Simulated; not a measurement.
# Charge state −2 of N_i (6-fold void) in AlN (F-43m), part 2 of 2

Wanted: the geometry of N_i (6-fold void) at charge −2 in AlN (F-43m), and the states that it brings. We take a cell of 54 host atoms with 1 N put in.

Plane-wave PAW DFT, r2SCAN; relaxation and single points of a defect supercell at fixed charge in a uniform background.

So far: Starting point; Geometry, r2SCAN.

## Step 3: Single point

Level of this step: plane-wave PAW DFT, r2SCAN; single point of a charged defect supercell on the structure relaxed with r2SCAN.

Defect states can disperse in a cell of this size, so the energy is taken again at a 2×2×2 shifted mesh, on the relaxed structure. This run also reports how far each state near the gap is spread, and the spin density at the nuclei.

The sampling is now a 2×2×2 shifted mesh.

qm2_M1.point/input.yaml

```yaml
crystal:
  checkpoint: "../qm2_M1.relax.run"
  host: checkpoint
total_charge: -2
basis:
  ecutwfc: 500
  xc_grid: 2
hamiltonian:
  xc: r2scan
kpoints:
  mp_grid: { grid: [2, 2, 2], shift: [0.5, 0.5, 0.5] }
magnetization:
  spin_polarized: true
  initial_magnetization: 1
  spin_locking: { lock_magnetization: hard }
scf:
  occupations: { method: fermi_dirac, width: 0.01 }
  max_iter: 100
output:
  forces: true
  eigenvalues: true
  charged_corrections:
    epsilon: 4.64
    static_epsilon: 8.52
    defect_position: [0.875, 0.208333, 0.208333]
  eigenstates: { localisation: true }
  populations: true
  efg: {}
checkpoint:
  read: "../qm2_M1.relax.run"
  write: "../qm2_M1.point.run"
  compress: false
  write_wavefunctions: false
  write_every: 100000
```

Run with:

```
> dft run input.yaml --threads 4 --pin off --max-ram 7536MiB --backend cpu --events-out ev --progress --plain --runs-dir out
```

Numbers of over 12 decimals in the logs are rounded to 6 here.

The log of the run:

```text
[...]
crystal.checkpoint: the structure is that of <dir>, a `relax` run, at its step 12: its result, under r2scan at a charge of -2 e; 55 atoms read, 0 with a starting moment; crystal.structure_sha256 for this input is
[...]
Crystal: 55 atoms, lattice volume = 563.217 Å³
Basis set: ecut = 500 eV, 14331 PW (Γ), exchange–correlation on 144×144×144 points (8 copies of the dense FFT grid, shifted against one another)
Bands: 167, of which v1, the nominal top of the filled ones, is band 112 counted from 1 (111 counted from 0)
Symmetry: 1 space group operations
[...]
k-points: 4 of 8 (time reversal used)
[...]
Stability of the state it starts from, as read at its close in the collinear treatment: not read, because the mixer in use, unlike msr1, does not test its closes by its own steps (another_mixer); its run was given moments
Starting moments: Σ|m| = 1 μB on 55 of 55 sites; this step starts from the density that it was given
[...]
SCF iter   9: F=-25427.385309 eV  HF=-25427.385309 eV  |F-HF|=3.16e-9  |Δ(HF+E_count)|=   3.65e-8  Δρ=1.68e-6 (↑1.66e-6 ↓1.68e-6)  dr2=4.51e-8  dr2_τ=5.49e-10  dr2_m=4.15e-10  M=1.000 μB ∫|m|=1.147 μB  ethr=4.48e-11  ⟨swp⟩=16.9  Hψ=7314  notcnv=0
SCF 1 converged in 9 iterations: F = -25427.385309 eV  dr2 = 4.51e-8
[...]
this state was not tested for a lower state beside it, because the mixer in use, unlike msr1, does not test its closes by its own steps (another_mixer; see scf.mixing.algorithm and scf.lower_state_search)
SCF converged after 9 iterations
Magnetization: 1.0000 μB (112.0000 up, 111.0000 down)
Absolute magnetization: 1.1500 μB (∫|ρ↑−ρ↓|, with the PAW one-centre terms)
[...]
Per-site moments (μB) at R_I (Å): [(5.437746749901738e-5, 0.742721), (-0.000799073, 0.739895), (0.00226848, 0.744450), [... 52 left out ...]
Free energy (F): -25427.385309 eV
[...]
Internal energy: -25427.385309 eV  (E = F + TS)
E sigma→0 (E₀):  -25427.385309 eV
Fermi energy:    9.571554 (↑ 9.983222, ↓ 9.571552) eV
[...]
--- Forces (eV/Å), atoms counted from 1 ---
  atom   1  Al     0.05920165     0.02368801     0.02202149
  atom   2  N     -0.07246054    -0.06391063    -0.08033647
  atom   3  Al     0.07677297    -0.01315091     0.06855788
  [... 3 atoms left out ...]
  atom   7  Al     0.06713182     0.06538759    -0.03939415
  [... 1 atom left out ...]
  atom   9  Al     0.01432783     0.01387351    -0.02787879
  [... 28 atoms left out ...]
  atom  38  N     -0.06948975    -0.06850549    -0.07352462
  atom  39  Al     0.03585075     0.03710976     0.06790323
  atom  40  N     -0.06909259    -0.07436053    -0.11087593
  [... 3 atoms left out ...]
  atom  44  N     -0.06553005    -0.07146704    -0.07902025
  atom  45  Al    -0.01631802     0.07992650     0.06352178
  [... 9 atoms left out ...]
  atom  55  N     -0.06185570    -0.05848923     0.01807000
  max |Σ_I F_I| component: 4.73e-2 eV/Å
--- PAW observables at the nuclei: V_zz in 10²¹ V/m², potentials from the cell's mean, atoms counted from 1 ---
  [... 2 lines on atoms farther from the defect left out ...]
  atom   2  N  V_zz =    -2.434610   η = 0.3190   by run symmetry: allowed
            electrostatic potential = -517.624974 V   contact ρ = 1409.541130 e/Å³   contact ρ_s (e/Å³): all electrons -0.036007, valence -0.035499
  atom   3  Al V_zz =    -3.874693   η = 0.3498   by run symmetry: allowed
[...]
atom   7  Al V_zz =    -3.638490   η = 0.3986   by run symmetry: allowed
[...]
atom   9  Al V_zz =    -3.859380   η = 0.3453   by run symmetry: allowed
[...]
atom  38  N  V_zz =    -0.205256   η = 0.9873   by run symmetry: allowed
[...]
atom  39  Al V_zz =    -0.882885   η = 0.4933   by run symmetry: allowed
[...]
atom  40  N  V_zz =    -0.591029   η = 0.9213   by run symmetry: allowed
[...]
atom  44  N  V_zz =    -2.433167   η = 0.3198   by run symmetry: allowed
[...]
atom  45  Al V_zz =    -3.882848   η = 0.3547   by run symmetry: allowed
[...]
atom  55  N  V_zz =   +10.090894   η = 0.0045   by run symmetry: allowed
[...]
--- Charged-cell corrections in eV (Makov–Payne, q = -2.000 e, ε = 4.640 of the electrons, 8.520 with the ions) ---
[...]
E_corr1          = +2.170758  (monopole, q²α_M/2εL)
  F Makov-Payne    = n/a  (the rows are of the electrons' constant alone; dft place-levels tells what screens the charge)
[...]
--- Band table (eV; the first three rows and the last of 8) ---
[...]
[... further k-points left out ...]
--- Löwdin populations: 55 sites ---
  site symbol       q [e]    m [muB]
     0     Al      1.8950    -0.0002
     1      N      6.0807    -0.0006
     2     Al      1.8774    -0.0112
  [... 3 atoms left out ...]
     6     Al      1.8770    -0.0103
  [... 1 atom left out ...]
     8     Al      1.8773    -0.0109
  [... 28 atoms left out ...]
    37      N      6.0733     0.0000
    38     Al      1.8936     0.0061
    39      N      6.0095     0.1811
  [... 3 atoms left out ...]
    43      N      6.0807    -0.0006
    44     Al      1.8774    -0.0112
  [... 9 atoms left out ...]
    54      N      6.0030     0.6218
  spilling = 0.008917 (of n_electrons = 223.000000)
```

The job ended after 1.7 min (4 threads of Arm Neoverse V1, shared host; peak memory 3 GiB; 6.6 min of CPU time).

Under r2SCAN at a 2×2×2 shifted mesh the largest force component on this structure is 0.11 eV/Å, so it isn't at rest in these settings.

States next to the filling edge at the first k-point, on the run's own zero (eigenstates.tsv). The participation number counts the atoms that a state is spread over, of 55; bands count from 0.

```csv
spin,band,energy (eV),occupation,participation,largest share on,share
down,105,6.716,1.00,13.8,N4,0.13
down,106,6.724,1.00,13.7,N8,0.19
down,107,6.958,1.00,13.9,N12,0.15
down,108,6.964,1.00,15.7,N16,0.13
down,109,8.586,1.00,4.8,N55,0.42
down,110,8.670,1.00,5.3,N55,0.39
down,111,10.365,0.00,4.3,N55,0.44
down,112,11.867,0.00,45.5,Al37,0.03
down,113,12.019,0.00,50.5,Al37,0.03
down,114,12.031,0.00,49.6,Al37,0.03
down,115,12.227,0.00,51.9,N36,0.03
up,106,6.714,1.00,13.3,N46,0.13
up,107,6.925,1.00,12.4,N12,0.17
up,108,6.943,1.00,16.5,N16,0.12
up,109,8.370,1.00,5.1,N55,0.40
up,110,8.483,1.00,5.7,N55,0.37
up,111,8.624,1.00,4.7,N55,0.38
up,112,11.862,0.00,45.5,Al37,0.03
up,113,11.975,0.00,50.2,Al37,0.03
up,114,12.029,0.00,49.6,Al37,0.03
up,115,12.213,0.00,51.8,N36,0.03
up,116,12.730,0.00,48.8,Al11,0.04
```

Under r2SCAN at the first k-point of a 2×2×2 shifted mesh, the highest filled state is spin down, spread over 5 of 55 atoms, and the lowest empty one, 1.70 eV above it, is spin down, spread over 4 of 55 atoms.

Löwdin populations of the atoms near the centre, and their excess over far atoms of the same element, which can also hold differences between inequivalent host sites (the log counts sites from 0):

```csv
atom,distance from the centre (Å),electrons,excess
N55,0.93,6.003,-0.078
Al7,1.69,1.877,-0.015
Al45,1.76,1.877,-0.014
Al3,1.76,1.877,-0.014
N40,1.88,6.010,-0.072
N44,2.04,6.081,-0.001
N2,2.04,6.081,-0.001
Al9,2.73,1.877,-0.014
```

The largest moments in the atoms' spheres: N55 0.45, N40 0.14, N8 0.13, N52 0.00, N22 0.00, N54 0.00 μB.

Contact couplings A = (2/3) μ0 ge μB gN μN ρs / (2S h), for each element's most abundant magnetic isotope:

```csv
atom,isotope,distance from the centre (Å),contact spin density (e/Å³),A (MHz)
N40,14N,1.88,0.998,47.8
N8,14N,2.90,0.932,44.6
N55,14N,0.93,0.440,21.1
Al3,27Al,1.76,-0.0794,-13.7
Al45,27Al,1.76,-0.0793,-13.7
Al9,27Al,2.73,-0.0717,-12.4
Al7,27Al,1.69,-0.0676,-11.7
Al39,27Al,2.82,0.0320,5.5
Al41,27Al,3.55,0.0318,5.5
Al25,27Al,4.16,0.0305,5.3
```

From the caveats of place-levels on the r2SCAN run of this state at a 2×2×2 shifted mesh, each cut to its opening words:

- charge −2 (1 μB): it parts from the run at its places by a charge that spreads by about 1.4 Å along one vector (1.3 Å or more is wide), by its potential at epsilon 4.64, taken [...]
- charge −2 (1 μB): its alignment with the host at atomic sites is doubtful: the mean over the far sites moves by +0.0559 eV from their farther parts to their nearer, more than [...]
- charge −2 (1 μB): the far atoms show a dipole or second moment of the defect's charge, for which the correction takes or leaves out 0.107 eV: further moments aren't read, and [...]
- charge −2 (1 μB): its displacements don't fall off away from the defect: farther atoms stand 0.02 Å off the host's places
- charge −2 (1 μB): flagged: stability check not made

## Step 4: Outcome

| Property | Result |
| --- | --- |
| charge | −2 |
| total moment | 1.00 μB, locked in the input |
| energy gained in the first finished relaxation of this state as set up | 8.37 eV, from the start as set up |
| largest displacement from the places given at the start | 0.93 Å |
| neighbours of N55 | Al 1.80, Al 1.80, Al 1.80, Al 1.81, N 2.25, N 2.27 Å |
| highest filled state at the first k-point | spin down, spread over 5 of 55 atoms |
| lowest empty state at the first k-point | 1.70 eV above it, spin down, spread over 4 of 55 atoms |
| largest moment in an atom's sphere | 0.45 μB on N55 |
| largest contact hyperfine coupling | 48 MHz (14N, N40) |

In words: At charge −2 the cell relaxes by 8.37 eV from its start (a figure that depends in part on that start) in its first finished relaxation; after the last one (r2SCAN) atoms stand up to 0.93 Å from the places given at the start; at the first k-point the highest filled state is spread over 5 of 55 atoms and the lowest empty one lies 1.70 eV above it. place-levels (r2SCAN) holds charge −2 at 1 μB, and puts (−1/−2) at 4.89 eV (no change of the lowest state) and (−2/−3) at 4.34 eV (no change of the lowest state) above the valence top, with a gap of 3.93 eV. The energy fell by 8.368 eV from the randomly displaced start; against the sites as typed, N55 ends farthest off, by 0.93 Å, once the mean shift is taken out. N55 ends 0.93 Å from where it was put, so the defect's name tells the start alone. Against a neutral run at the same places, place-levels reads the difference in charge as wide (1.42 Å where it is widest against the cell, wide from 1.31 Å); the carrier so read can be that of either run. Keep in mind: r2SCAN makes the gap too small and tends to spread out bound carriers; force components of up to 0.11 eV/Å remain in a run at the final settings.

[Logs are printed without paths, hosts, clocks, repeated set-up lines and the standing remarks that a program may print on its own settings, such as how far it seeks lower states.]

[Hosts, paths, dates, database ids (printed as entryN), source tags and the programs' standing remarks are cut or masked in the printed files.]

[A defect's name tells the site on which it was built; relaxed atoms can leave that site.]

[For some hosts the program warned that the k-mesh of the response run may be too coarse for force constants and the static dielectric constant; such warnings are not shown here.]
